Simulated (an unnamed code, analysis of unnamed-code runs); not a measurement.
# AlP (F-43m): V_Al, q = 0, part 2 of 2

Wanted: the geometry of V_Al at charge 0 in AlP (F-43m), and the states that it brings. We take a cell of 64 host atoms with 1 Al taken out.

unnamed code; plane-wave PAW DFT, PBE; relaxation and single points of a defect supercell.

So far: Starting point; Geometry, PBE.

## Step 3: Single point on the relaxed structure

Level of this step: plane-wave PAW DFT, PBE; single point of a neutral defect supercell on the structure relaxed with PBE (unnamed code).

The relaxed structure is kept and the sampling changed to a 2×2×2 shifted mesh. This run also reports how far each state near the gap is spread, and the spin density at the nuclei.

The sampling is now a 2×2×2 shifted mesh.

Contents of q0_M3.point/input.yaml:

```yaml
crystal:
  checkpoint: "../q0_M3.relax_smeared.run"
  host: checkpoint
basis:
  ecutwfc: 420
  xc_grid: 2
hamiltonian:
  xc: pbe
kpoints:
  mp_grid: { grid: [2, 2, 2], shift: [0.5, 0.5, 0.5] }
magnetization:
  spin_polarized: true
  initial_magnetization: 3
  spin_locking: { lock_magnetization: hard }
scf:
  occupations: { method: fermi_dirac, width: 0.01 }
  max_iter: 100
output:
  forces: true
  eigenvalues: true
  charged_corrections:
    epsilon: 8.12
    static_epsilon: 10.38
    defect_position: [0.5, 0.5, 0.5]
  eigenstates: { localisation: true }
  populations: true
  efg: {}
  band_densities: [{ bands: [v1, v1] }, { bands: [c1, c1] }]
  write_density: true
  write_potential: true
  volumetric_format: npy
checkpoint:
  read: "../q0_M3.relax_smeared.run"
  write: "../q0_M3.point.run"
  compress: false
  write_wavefunctions: false
  write_every: 100000
```

Command:

```bash
$ dft run input.yaml --threads 4 --pin off --max-ram 7536MiB --backend cpu --events-out ev --progress --plain --runs-dir out
```

Numbers of over 12 decimals in the logs are rounded to 6 here.

The log of the run:

```text
[...]
Warning: the atoms were moved onto the symmetric positions of the space group found under crystal.symmetry.tolerance 1.0e-5 (fractional; [...]
Warning: at least one further symmetry operation maps every atom of the structure, as the run holds it, onto an atom to within 2.74e-5 (fractional), and is not used: no operation is sought that the atoms, as the run holds them, miss by more than 2.00e-5, [...]
Warning: checkpoint.read: the run can stay near the saved state's solution: 32 site(s) moved relative to the saved geometry (max |Δs| = 2.448e-6 fractional); [...]
crystal.checkpoint: the structure is that of <dir>, a `relax` run, at its step 5: its result, under pbe at a charge of 0 e; 63 atoms read, 0 with a starting moment; crystal.structure_sha256 for this input is
[...]
Crystal: 63 atoms, lattice volume = 1336.253 Å³
Basis set: ecut = 420 eV, 26001 PW (Γ), exchange–correlation on 150×150×150 points (8 copies of the dense FFT grid, shifted against one another)
Bands: 191, of which v1, the nominal top of the filled ones, is band 127 counted from 1 (126 counted from 0)
Symmetry: 2 space group operations
[...]
k-points: 3 of 8 (time reversal used)
[...]
Starting moments: Σ|m| = 3 μB on 63 of 63 sites; this step starts from the density that it was given
[...]
iter 1 solved again at ethr=2.83e-5 eV; its pass at ethr=3.10e-3 eV (dr2=7.15e-2 eV) is discarded
[...]
SCF iter   7: F=-40879.533208 eV  HF=-40879.533208 eV  |F-HF|=1.85e-8  |Δ(HF+E_count)|=   3.35e-7  Δρ=5.47e-7 (↑4.89e-7 ↓5.47e-7)  dr2=1.67e-8  dr2_m=7.23e-10  M=3.000 μB ∫|m|=3.192 μB  ethr=3.95e-11  ⟨swp⟩=12.8  Hψ=9371  notcnv=0
SCF 1 converged in 7 iterations: F = -40879.533208 eV  dr2 = 1.67e-8
[...]
SCF converged after 7 iterations
Stability checked in part: among states of this total moment the steps that led to this state did not find it unstable. No probe was made; neither looks for a lower state of another moment (fixed_total_moment; see scf.lower_state_search)
Magnetization: 3.0000 μB (128.0000 up, 125.0000 down)
Absolute magnetization: 3.1955 μB (∫|ρ↑−ρ↓|, with the PAW one-centre terms)
[...]
Per-site moments (μB) at R_I (Å): [(6.157516471481708e-5, 0.983244), (-0.000616751, 0.981809), (-0.000616921, 0.981808), [... 60 left out ...]
Free energy (F): -40879.533208 eV
[...]
Internal energy: -40879.533208 eV  (E = F + TS)
E sigma→0 (E₀):  -40879.533208 eV
Fermi energy:    4.790671 (↑ 5.712636, ↓ 4.681303) eV
[...]
--- Forces (eV/Å), atoms counted from 1 ---
  atom   1  Al    -0.00004620    -0.00009821    -0.00009821
  atom   2  Al     0.00258747    -0.00309030     0.00299903
  [... 5 atoms left out ...]
  atom   8  P      0.06680354     0.06679077    -0.06681447
  [... 3 atoms left out ...]
  atom  12  Al    -0.02405377     0.01139542     0.02396930
  [... 6 atoms left out ...]
  atom  19  Al    -0.02406825    -0.02400227    -0.01092148
  [... 11 atoms left out ...]
  atom  31  P      0.06680354    -0.06681447     0.06679077
  [... 2 atoms left out ...]
  atom  34  Al     0.01149786    -0.02402334     0.02399110
  [... 9 atoms left out ...]
  atom  44  Al     0.02413522    -0.01168726     0.02411358
  [... 1 atom left out ...]
  atom  46  P     -0.06654595    -0.06650147    -0.06650147
  [... 3 atoms left out ...]
  atom  50  Al    -0.01107299    -0.02408733    -0.02408733
  atom  51  Al     0.02406212    -0.02406692     0.01170439
  [... 1 atom left out ...]
  atom  53  P     -0.06672553     0.06668460     0.06668460
  [... 10 atoms left out ...]
  max |Σ_I F_I| component: 8.63e-7 eV/Å
--- PAW observables at the nuclei: V_zz in 10²¹ V/m², potentials from the cell's mean, atoms counted from 1 ---
  [... 14 lines on atoms farther from the defect left out ...]
  atom   8  P  V_zz =    +6.913630   η = 0.0001   by run symmetry: allowed
            electrostatic potential = -1492.597431 V   contact ρ = 16021.242047 e/Å³   contact ρ_s (e/Å³): all electrons +1.052846, valence +0.856607
  [... 6 lines on atoms farther from the defect left out ...]
  atom  12  Al V_zz =    +0.465355   η = 0.9210   by run symmetry: allowed
[...]
atom  19  Al V_zz =    +0.466033   η = 0.9176   by run symmetry: allowed
[...]
atom  31  P  V_zz =    +6.913630   η = 0.0001   by run symmetry: allowed
[...]
atom  34  Al V_zz =    +0.465240   η = 0.9217   by run symmetry: allowed
[...]
atom  44  Al V_zz =    +0.465135   η = 0.9232   by run symmetry: allowed
[...]
atom  46  P  V_zz =    +6.906415   η = 0.0000   by run symmetry: allowed
[...]
atom  50  Al V_zz =    +0.465794   η = 0.9194   by run symmetry: allowed
[...]
atom  51  Al V_zz =    +0.464913   η = 0.9237   by run symmetry: allowed
[...]
atom  53  P  V_zz =    +6.910364   η = 0.0001   by run symmetry: allowed
[...]
--- Band table (eV; the first three rows and the last of 6) ---
[...]
[... further k-points left out ...]
--- Löwdin populations: 63 sites ---
  site symbol       q [e]    m [muB]
     0     Al      2.6046    -0.0006
     1     Al      2.6048    -0.0029
  [... 5 atoms left out ...]
     7      P      5.2329     0.5841
  [... 3 atoms left out ...]
    11     Al      2.6141    -0.0036
  [... 6 atoms left out ...]
    18     Al      2.6141    -0.0036
  [... 11 atoms left out ...]
    30      P      5.2329     0.5841
  [... 2 atoms left out ...]
    33     Al      2.6141    -0.0036
  [... 9 atoms left out ...]
    43     Al      2.6141    -0.0036
  [... 1 atom left out ...]
    45      P      5.2331     0.5835
  [... 3 atoms left out ...]
    49     Al      2.6141    -0.0036
    50     Al      2.6141    -0.0036
  [... 1 atom left out ...]
    52      P      5.2330     0.5838
  [... 10 atoms left out ...]
  spilling = 0.007585 (of n_electrons = 253.000000)
--- Band densities, each state counted as filled ---
  window                                       electrons  max residual (eV)  cut levels
  bands: [v1, v1]                    1.000000 + 1.000000             6.0e-5           6
  bands: [c1, c1]                    1.000000 + 1.000000             6.0e-5           6
```

Wall time 1.8 min (4 threads of Arm Neoverse V2, shared host); peak memory 4.8 GiB.

Under PBE at a 2×2×2 shifted mesh the largest force component on this structure is 0.07 eV/Å.

From eigenstates.tsv, first k-point; energies on the run's zero. The participation number counts the atoms that a state is spread over, of 63; bands count from 0.

```tsv
spin	band	energy (eV)	occupation	participation	largest share on	share
down	119	4.122	1.00	37.0	P22	0.07
down	120	4.122	1.00	37.0	P39	0.07
down	121	4.172	1.00	12.9	P46	0.15
down	122	4.204	1.00	44.9	P29	0.03
down	123	4.428	1.00	43.8	P62	0.04
down	124	4.428	1.00	43.8	P61	0.04
down	125	4.928	0.00	3.5	P8	0.52
down	126	5.241	0.00	5.7	P46	0.36
down	127	5.241	0.00	5.7	P31	0.36
down	128	6.798	0.00	59.2	Al2	0.03
down	129	6.798	0.00	59.2	Al3	0.02
up	122	4.177	1.00	44.8	P29	0.03
up	123	4.243	1.00	4.4	P8	0.46
up	124	4.344	1.00	36.8	P31	0.07
up	125	4.344	1.00	36.8	P46	0.07
up	126	4.646	1.00	12.9	P53	0.21
up	127	4.646	1.00	12.9	P31	0.23
up	128	6.780	0.00	59.4	Al2	0.03
up	129	6.780	0.00	59.4	Al3	0.02
up	130	6.794	0.00	59.3	Al1	0.03
up	131	7.456	0.00	57.2	Al43	0.02
up	132	7.458	0.00	58.1	Al41	0.03
```

Under PBE at the first k-point of a 2×2×2 shifted mesh, the highest filled state is spin up, spread over 13 of 63 atoms, and the lowest empty one, 0.28 eV above it, is spin down, spread over 4 of 63 atoms.

Löwdin populations of the atoms near the centre, and their excess over far atoms of the same element, which can also hold differences between inequivalent host sites (the log counts sites from 0):

```tsv
atom	distance from the centre (Å)	electrons	excess
P8	2.44	5.233	-0.095
P53	2.44	5.233	-0.095
P46	2.44	5.233	-0.095
P31	2.45	5.233	-0.095
Al34	3.88	2.614	0.008
Al19	3.88	2.614	0.008
Al12	3.88	2.614	0.008
Al51	3.88	2.614	0.008
```

The largest moments in the atoms' spheres: P8 0.27, P31 0.27, P53 0.27, P46 0.27, P6 0.03, P30 0.03 μB.

Contact couplings A = (2/3) μ0 ge μB gN μN ρs / (2S h), for each element's most abundant magnetic isotope:

```tsv
atom	isotope	distance from the centre (Å)	contact spin density (e/Å³)	A (MHz)
P46	31P	2.44	1.05	94.3
P53	31P	2.44	1.05	94.2
P8	31P	2.44	1.05	94.2
P31	31P	2.45	1.05	94.2
P6	31P	6.00	0.107	9.6
P30	31P	6.00	0.107	9.6
P54	31P	6.00	0.107	9.6
P5	31P	6.00	0.107	9.6
P29	31P	6.01	0.107	9.6
P7	31P	6.00	0.107	9.6
```

Spin density in the ac plane at fractional y = 0.500, through the centre, with atoms of Al within 0.45 Å of it.

Ten even steps from '0' (-0.28 × 1e-2 e/Å³) to '9' (2.20 × 1e-2 e/Å³), each cell a mean:
```
1111111111111111111111111111111
1111111111111111111111111111111
1111111111111111111111111111111
1111222111111111111111112221111
1111222111111111111111111221111
1111111111000111110000111111111
1111111100001111111000011111111
1111111000023322233310001111111
1111111000268743368741001111111
1111111011489853369963101111111
1111111111356532246642111111111
1111111111233210123332111111111
1111111111344321124432111111111
1111111112478642357853111111111
1111111001489853469962101111111
1111111000146542346530001111111
1111111100012221122100001111111
1111111110000111111000011111111
1111121111111111111111111111111
1111222111111111111111112222111
1111122111111111111111111221111
1111111111111111111111111111111
1111111111111111111111111111111
1111111111111111111111111111111
```
Columns run along a (11.0 Å), rows up along c (11.0 Å). Atoms in or near the plane, at fractional coordinates: Al at (0.00, 0.00), Al at (0.25, 0.25), Al at (0.00, 0.50), Al at (0.25, 0.75), Al at (0.50, 0.00), Al at (0.75, 0.25), Al at (0.75, 0.75).

Valence density in the ac plane at fractional y = 0.500, through the centre, with atoms of Al within 0.45 Å of it. It is the smooth field of the valence electrons, not physical close to the nuclei.

Ten even steps from '_' (0.02 e/Å³) to '@' (0.21 e/Å³), each cell a mean:
```
--++%%##==::________::==##%%++----##%%**--..______..--++%%##--
##%%@@%%**--::....::--**%%@@@@####@@@@##++--......::==##@@@@%%
****##%%##**========**##%%%%##****##%%%%##++==--==++##%%%%##**
::--==**%%%%%%####%%@@%%**==--::::--++##%%@@%%##%%@@%%##++==::
__..::==##@@%%++++%%@@##==::..____..--++%%@@**++**@@%%++--..__
____..--**%%++::::==%%**--..________::==##**--::--**##==::____
____..--**%%**----**%%**--..________::==%%%%==--==%%%%++::..__
..::--++##@@@@####@@@@##==::..____..--**%%@@%%##%%@@%%**==::..
--==**##%%%%##****######++--..__..::==**####******##%%##**++==
##%%@@%%##++--::::--====--::..____..--====--::::::==**##%%%%##
++##@@%%++::..____....::....________..::::..____....--**@@@@**
::--####==..______________________________________..::++##**::
--++%%##==::__________....__________......________..--++%%##--
##%%@@%%**--::......::--::....____..::----::......::==##@@@@%%
****##%%##**++======++++==--..__..::--++++++==--==++##%%%%##**
::--==**%%@@%%####%%@@##++--..____::==**%%%%%%##%%@@%%##++==::
__..::==##@@%%++++%%@@##==::______..::++%%@@**++**@@%%**--..__
____..--**%%++::::==%%**--..________::==##**--::--**##==::____
____..--**%%**----**%%**--..______..::==%%%%==--==%%##++::..__
..::--++##@@@@####@@@@##++--::....::==**%%@@%%##%%@@%%**==::..
--==**##%%%%##****##%%%%##**==--==++**%%%%##******##%%##**++==
##%%@@%%##++--::::--++##%%@@%%####%%@@%%**==--::::==**##%%%%##
++##@@%%++::..____..::++##@@##++**@@@@**==::..__..::--**@@@@**
::--####==..________..--**##==::::++%%++::..______..::++##**::
```
Columns run along a (11.0 Å), rows up along c (11.0 Å). Atoms in or near the plane, at fractional coordinates: Al at (0.00, 0.00), Al at (0.25, 0.25), Al at (0.00, 0.50), Al at (0.25, 0.75), Al at (0.50, 0.00), Al at (0.75, 0.25), Al at (0.75, 0.75).

Electrostatic potential energy in the ac plane at fractional y = 0.500, through the centre, with atoms of Al within 0.45 Å of it. With pseudopotentials it is smooth inside the atoms' cores, unlike the true potential.

Ten even steps from '_' (-12 eV) to '@' (10 eV), each cell a mean:
```
--__..**%%@@@@@@@@@@@@%%**::__--::__==##@@@@@@@@@@@@@@%%==__..
..::++##%%@@@@@@@@@@@@%%##++::....==**%%%%@@@@@@@@@@@@%%##==..
####%%%%%%%%%%%%%%%%%%%%%%%%########%%%%%%%%%%%%%%%%%%%%%%####
@@@@@@%%%%##**====**##%%%%@@@@@@@@@@%%%%%%##++==++##%%%%%%@@@@
@@@@@@%%%%++..______==##%%@@@@@@@@@@@@%%**::______::**%%@@@@@@
@@@@@@%%##::__====__::##%%@@@@@@@@@@@@%%++__::++::__++%%@@@@@@
@@@@@@%%##--__::::__--##%%@@@@@@@@@@@@%%**__..--..__++%%@@@@@@
@@@@@@%%%%**--....--**%%@@@@@@@@@@@@@@%%##==::....==##%%@@@@@@
%%%%%%%%%%%%########%%%%@@@@@@@@@@@@@@%%%%%%######%%%%%%%%%%%%
==++##%%%%%%@@@@@@@@@@@@@@@@@@@@@@@@@@@@@@@@@@@@@@@@%%%%##**++
____--##%%@@@@@@@@@@@@@@@@@@@@@@@@@@@@@@@@@@@@@@@@@@@@%%**::__
++....**%%@@@@@@@@@@@@@@@@@@@@@@@@@@@@@@@@@@@@@@@@@@@@##==__--
--__..**%%@@@@@@@@@@@@@@@@@@@@@@@@@@@@@@@@@@@@@@@@@@@@%%==__..
..::++##%%@@@@@@@@@@@@@@@@@@@@@@@@@@@@@@@@@@@@@@@@@@@@%%##==..
####%%%%%%%%%%%%%%%%%%@@@@@@@@@@@@@@@@@@@@%%%%%%%%%%%%%%%%####
@@@@@@%%%%##**====**##%%@@@@@@@@@@@@@@%%%%##++==++**%%%%%%@@@@
@@@@@@%%%%++..______==##@@@@@@@@@@@@@@%%**::______::**%%@@@@@@
@@@@@@%%##::__====__::##%%@@@@@@@@@@@@%%++__::++::__++%%@@@@@@
@@@@@@%%##--__::::__--##%%@@@@@@@@@@@@%%**__..--..__++%%@@@@@@
@@@@@@%%%%**--....--**%%%%@@@@@@@@@@@@%%##++::..::++##%%@@@@@@
%%%%%%%%%%%%########%%%%%%%%%%%%%%%%%%%%%%%%######%%%%%%%%%%%%
==++##%%%%%%@@@@@@@@@@%%%%##++==++**##%%%%@@@@@@@@@@%%%%##**++
____--##%%@@@@@@@@@@@@%%##==______..++%%@@@@@@@@@@@@@@%%**::__
++....**%%@@@@@@@@@@@@%%**....++--__--##@@@@@@@@@@@@@@##==__--
```
Columns run along a (11.0 Å; values clipped at the 3rd and 97th percentile), rows up along c (11.0 Å). Atoms in or near the plane, at fractional coordinates: Al at (0.00, 0.00), Al at (0.25, 0.25), Al at (0.00, 0.50), Al at (0.25, 0.75), Al at (0.50, 0.00), Al at (0.75, 0.25), Al at (0.75, 0.75).

## Step 4: Outcome

```yaml
charge: 0
total_moment: 3.00 μB, locked in the input
energy_gained_in_the_first_finished_relaxation_of_this_state_as_set_up: 0.77 eV, from the randomly displaced start
largest_displacement_from_the_ideal_sites: 0.06 Å
atoms_nearest_to_the_centre: P 2.44, P 2.44, P 2.44, P 2.45, Al 3.88, Al 3.88, Al 3.88, Al 3.88, Al 3.88, Al 3.88, Al 3.88, Al 3.88, Al 3.89, Al 3.89 Å
highest_filled_state_at_the_first_k_point: spin up, spread over 13 of 63 atoms
lowest_empty_state_at_the_first_k_point: 0.28 eV above it, spin down, spread over 4 of 63 atoms
largest_contact_hyperfine_coupling: 94 MHz (31P, P46)
```

What this shows: At charge 0 the cell relaxes by 0.77 eV from its start (a figure that depends in part on that start) in its first finished relaxation; after the last one (PBE) atoms stand up to 0.06 Å from the ideal sites; at the first k-point the highest filled state is spread over 13 of 63 atoms and the lowest empty one lies 0.28 eV above it. place-levels (PBE) holds charge 0 at 3 μB, and puts (0/−1) at 0.49 eV above the valence top, with a gap of 1.63 eV. The energy fell by 0.771 eV from the randomly displaced start; against the sites as typed, P31 ends farthest off, by 0.06 Å, once the mean shift is taken out. What this leaves open: PBE makes the gap too small and tends to spread out bound carriers.

[Logs are printed without paths, hosts, clocks, repeated set-up lines and the standing remarks that a program may print on its own settings, such as how far it seeks lower states.]

[Hosts, paths, dates, database ids (printed as entryN), source tags and the programs' standing remarks are cut or masked in the printed files.]

[A defect's name tells the site on which it was built; relaxed atoms can leave that site.]

[For some hosts the program warned that the k-mesh of the response run may be too coarse for force constants and the static dielectric constant; such warnings are not shown here.]
